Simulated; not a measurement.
# MgS (F-43m): V_Mg-H, q = 0, part 2 of 2

Wanted: the geometry of V_Mg-H at charge 0 in MgS (F-43m), and the states that it brings. We take a cell of 54 host atoms with 1 Mg taken out and 1 H put in.

Plane-wave PAW DFT, PBEsol; relaxation and single points of a defect supercell.

So far. Step 2 (Relaxation, PBEsol): Neighbours of the added atoms: H54: S30 1.37, S35 2.73, Mg46 3.10 Å.

### 3. Single point on the relaxed structure

Level of this step: plane-wave PAW DFT, PBEsol; single point of a neutral defect supercell on the structure relaxed with PBEsol.

This run also reports how far each state near the gap is spread, and the spin density at the nuclei.

File q0_M1.point/input.yaml:

```yaml
crystal:
  checkpoint: "../q0_M1.relax.run"
  host: checkpoint
basis:
  ecutwfc: 420
  xc_grid: 2
hamiltonian:
  xc: pbesol
kpoints:
  mp_grid: { grid: [1, 1, 1], shift: [0.25, 0.25, 0.25] }
magnetization:
  spin_polarized: true
  initial_magnetization: 1
  spin_locking: { lock_magnetization: hard }
scf:
  occupations: { method: fermi_dirac, width: 0.01 }
  max_iter: 80
output:
  forces: true
  eigenvalues: true
  charged_corrections:
    epsilon: 4.14
    static_epsilon: 6.69
    defect_position: [0.333333, 0.666667, 0.666667]
  eigenstates: { localisation: true }
  populations: true
  efg: {}
checkpoint:
  read: "../q0_M1.relax.run"
  write: "../q0_M1.point.run"
  compress: false
  write_wavefunctions: false
  write_every: 100000
```

On the command line:

```
> dft run input.yaml --threads 4 --pin off --max-ram 6594MiB --backend cpu --events-out ev --progress --plain --runs-dir out
```

Numbers of over 12 decimals in the logs are rounded to 6 here.

Output:

```text
[...]
crystal.checkpoint: the structure is that of <dir>, a `relax` run, at its step 9: its result, under pbesol at a charge of 0 e; 54 atoms read, 0 with a starting moment; crystal.structure_sha256 for this input is
[...]
Crystal: 54 atoms, lattice volume = 1218.435 Å³
Basis set: ecut = 420 eV, 23589 PW (Γ), exchange–correlation on 162×162×162 points (8 copies of the dense FFT grid, shifted against one another)
Bands: 266, of which v1, the nominal top of the filled ones, is band 212 counted from 1 (211 counted from 0)
Symmetry: 1 space group operations
[...]
k-points: 1
[...]
Stability of the state it starts from, as read at its close in the collinear treatment: not read negative (Ritz values of 1 − χ₀K, real part plus size of imaginary part, from 0.99 to 1.0, by its mixing steps under no symmetry); [...]
Starting moments: Σ|m| = 1 μB on 54 of 54 sites; this step starts from the density that it was given
[...]
iter 1 solved again at ethr=1.52e-9 eV; its pass at ethr=3.10e-3 eV (dr2=6.44e-6 eV) is discarded
[...]
SCF iter   6: F=-73691.292783 eV  HF=-73691.292783 eV  |F-HF|=2.18e-10  |Δ(HF+E_count)|=   1.02e-9  Δρ=1.20e-7 (↑8.90e-8 ↓1.20e-7)  dr2=6.52e-10  dr2_m=2.06e-11  M=1.000 μB ∫|m|=1.089 μB  ethr=5.51e-12  ⟨swp⟩=3.0  Hψ=1128  notcnv=0
SCF 1 converged in 6 iterations: F = -73691.292783 eV  dr2 = 6.52e-10
[...]
SCF converged after 6 iterations
[...]
Magnetization: 1.0000 μB (212.0000 up, 211.0000 down)
Absolute magnetization: 1.0871 μB (∫|ρ↑−ρ↓|, with the PAW one-centre terms)
[...]
Per-site moments (μB) at R_I (Å): [(5.361837962889905e-6, 1.007623), (0.000219813, 1.006751), (1.1454584398238747e-5, 1.007646), [... 51 left out ...]
Free energy (F): -73691.292783 eV
[...]
Internal energy: -73691.292498 eV  (E = F + TS)
E sigma→0 (E₀):  -73691.292640 eV
Entropy (-TS):   -0.000285 eV (-0.005 meV/atom)
Fermi energy:    3.433213 (↑ 4.952532, ↓ 3.433213) eV
[...]
--- Forces (eV/Å), atoms counted from 1 ---
  atom   1  Mg     0.00346133    -0.00098125    -0.00209570
  atom   2  S     -0.00120656     0.00177641     0.00137669
  [... 10 atoms left out ...]
  atom  13  Mg     0.00469929    -0.00969118    -0.00557270
  [... 4 atoms left out ...]
  atom  18  S     -0.00392509     0.00376172     0.00237915
  [... 4 atoms left out ...]
  atom  23  Mg     0.00544002    -0.01470406     0.00838525
  [... 6 atoms left out ...]
  atom  30  S     -0.00227537     0.00112221    -0.00323656
  atom  31  Mg     0.00481509     0.00616801    -0.00484039
  [... 2 atoms left out ...]
  atom  34  S     -0.00204802     0.00025122     0.00545137
  atom  35  S      0.01021618     0.01167826     0.00448857
  [... 14 atoms left out ...]
  atom  50  Mg    -0.00037791     0.00379444    -0.00115418
  [... 1 atom left out ...]
  atom  52  Mg    -0.01442198    -0.00077092    -0.00018407
  [... 1 atom left out ...]
  atom  54  H     -0.00065896    -0.00618128     0.00080067
  max |Σ_I F_I| component: 3.13e-6 eV/Å
--- PAW observables at the nuclei: V_zz in 10²¹ V/m², potentials from the cell's mean, atoms counted from 1 ---
  [... 24 lines on atoms farther from the defect left out ...]
  atom  13  Mg V_zz =    +0.510209   η = 0.6888   by run symmetry: allowed
            electrostatic potential = -1098.356809 V   contact ρ = 7763.410721 e/Å³   contact ρ_s (e/Å³): all electrons -0.054829, valence -0.053339
  [... 8 lines on atoms farther from the defect left out ...]
  atom  18  S  V_zz =    +9.630211   η = 0.0973   by run symmetry: allowed
[...]
atom  23  Mg V_zz =    -0.969259   η = 0.3767   by run symmetry: allowed
[...]
atom  30  S  V_zz =   +13.499437   η = 0.0202   by run symmetry: allowed
[...]
atom  31  Mg V_zz =    -0.920903   η = 0.1285   by run symmetry: allowed
[...]
atom  34  S  V_zz =    +9.349260   η = 0.1001   by run symmetry: allowed
[...]
atom  35  S  V_zz =    -1.590966   η = 0.8262   by run symmetry: allowed
[...]
atom  50  Mg V_zz =    +0.478315   η = 0.7684   by run symmetry: allowed
[...]
atom  52  Mg V_zz =    -0.922316   η = 0.1113   by run symmetry: allowed
[...]
atom  54  H  V_zz =    +1.813986   η = 0.0152   by run symmetry: allowed
[...]
--- Band table (eV) ---
[...]
--- Löwdin populations: 54 sites ---
  site symbol       q [e]    m [muB]
     0     Mg      8.5915    -0.0000
     1      S      7.2863     0.0003
  [... 10 atoms left out ...]
    12     Mg      8.5894    -0.0032
  [... 4 atoms left out ...]
    17      S      7.0410     0.4045
  [... 4 atoms left out ...]
    22     Mg      8.5967    -0.0003
  [... 6 atoms left out ...]
    29      S      6.7520     0.0061
    30     Mg      8.5985    -0.0003
  [... 2 atoms left out ...]
    33      S      7.0466     0.3926
    34      S      7.2286     0.0347
  [... 14 atoms left out ...]
    49     Mg      8.5898    -0.0032
  [... 1 atom left out ...]
    51     Mg      8.5985    -0.0004
  [... 1 atom left out ...]
    53      H      0.8254    -0.0005
  spilling = 0.007742 (of n_electrons = 423.000000)
```

Run time: 36 s. Hardware: 4 threads of Arm Neoverse V2, shared host; peak memory 3.2 GiB; 2.3 min of CPU time.

From eigenstates.tsv, first k-point; energies on the run's zero. The participation number counts the atoms that a state is spread over, of 54; bands count from 0.

```csv
spin,band,energy (eV),occupation,participation,largest share on,share
down,205,2.797,1.00,19.3,S35,0.12
down,206,2.828,1.00,24.5,S35,0.10
down,207,2.864,1.00,21.3,S35,0.13
down,208,2.998,1.00,9.5,S35,0.26
down,209,3.008,1.00,9.3,S35,0.28
down,210,3.371,1.00,4.3,S35,0.43
down,211,3.495,0.00,4.1,S18,0.35
down,212,6.671,0.00,53.1,Mg29,0.02
down,213,7.307,0.00,47.6,Mg9,0.03
down,214,7.319,0.00,49.7,Mg9,0.03
down,215,7.332,0.00,49.3,Mg7,0.03
up,206,2.805,1.00,24.5,S35,0.10
up,207,2.836,1.00,22.8,S35,0.11
up,208,2.911,1.00,17.4,S18,0.13
up,209,3.000,1.00,9.3,S35,0.27
up,210,3.079,1.00,11.1,S35,0.19
up,211,3.241,1.00,2.9,S35,0.57
up,212,6.664,0.00,53.1,Mg29,0.02
up,213,7.305,0.00,47.8,Mg9,0.03
up,214,7.315,0.00,49.8,Mg9,0.03
up,215,7.329,0.00,49.4,Mg7,0.03
up,216,7.719,0.00,50.0,Mg19,0.03
```

Under PBEsol at one point at (¼, ¼, ¼), the highest filled state is spin down, spread over 4 of 54 atoms, and the lowest empty one, 0.12 eV above it, is spin down, spread over 4 of 54 atoms.

Löwdin populations of the atoms near the centre, and their excess over far atoms of the same element, which can also hold differences between inequivalent host sites (the log counts sites from 0):

```csv
atom,distance from the centre (Å),electrons,excess
H54,1.25,0.825,-
S35,2.20,7.229,-0.049
S34,2.59,7.047,-0.231
S30,2.60,6.752,-0.526
S18,2.62,7.041,-0.237
Mg23,3.87,8.597,0.006
Mg31,3.87,8.598,0.007
Mg52,3.88,8.598,0.007
```

The largest moments in the atoms' spheres: S18 0.25, S34 0.24, S49 0.07, S35 0.02, S53 0.01, S41 0.01 μB.

Isotropic hyperfine couplings from the contact spin densities (Fermi contact term with core polarisation, no dipolar part), the largest:

```csv
atom,isotope,distance from the centre (Å),contact spin density (e/Å³),A (MHz)
S34,33S,2.59,0.264,13.4
S18,33S,2.62,0.254,12.9
Mg13,25Mg,3.98,-0.0548,2.2
Mg50,25Mg,3.98,-0.0542,2.2
Mg5,25Mg,4.00,-0.0385,1.6
Mg17,25Mg,4.07,-0.0378,1.5
Mg21,25Mg,4.00,-0.0372,1.5
S49,33S,6.16,0.0283,1.4
Mg33,25Mg,4.06,-0.0354,1.4
S16,33S,4.71,-0.00925,-0.5
```

### 4. Results

| Item | Value |
| --- | --- |
| charge | 0 |
| total moment | 1.00 μB, locked in the input |
| energy gained in the first finished relaxation of this state as set up | 1.70 eV, from the start as set up |
| largest displacement from the places given at the start | 0.35 Å |
| atoms nearest to the centre | H 1.25, S 2.20, S 2.59, S 2.60, S 2.62, Mg 3.87, Mg 3.87, Mg 3.88 Å |
| highest filled state at the first k-point | spin down, spread over 4 of 54 atoms |
| lowest empty state at the first k-point | 0.12 eV above it, spin down, spread over 4 of 54 atoms |
| largest moment in an atom's sphere | 0.25 μB on S18; 1 other comes within a tenth of that |
| largest contact hyperfine coupling | 13.4 MHz (33S, S34) |

What this shows: At charge 0 the cell relaxes by 1.70 eV from its start (a figure that depends in part on that start) in its first finished relaxation; after the last one (PBEsol) atoms stand up to 0.35 Å from the places given at the start; at the first k-point the highest filled state is spread over 4 of 54 atoms and the lowest empty one lies 0.12 eV above it. place-levels (PBEsol) holds charge 0 at 1 μB, and puts (+1/0) at 0.12 eV and (0/−1) at 0.91 eV above the valence top, with a gap of 3.31 eV. The energy fell by 1.696 eV from the randomly displaced start; against the sites as typed, H54 ends farthest off, by 0.35 Å, once the mean shift is taken out. What this leaves open: one k-point off the zone centre stands for the whole zone; PBEsol makes the gap too small and tends to spread out bound carriers.

[Logs are printed without paths, hosts, clocks, repeated set-up lines and the standing remarks that a program may print on its own settings, such as how far it seeks lower states.]

[Hosts, paths, dates, database ids (printed as entryN), source tags and the programs' standing remarks are cut or masked in the printed files.]

[A defect's name tells the site on which it was built; relaxed atoms can leave that site.]

[For some hosts the program warned that the k-mesh of the response run may be too coarse for force constants and the static dielectric constant; such warnings are not shown here.]
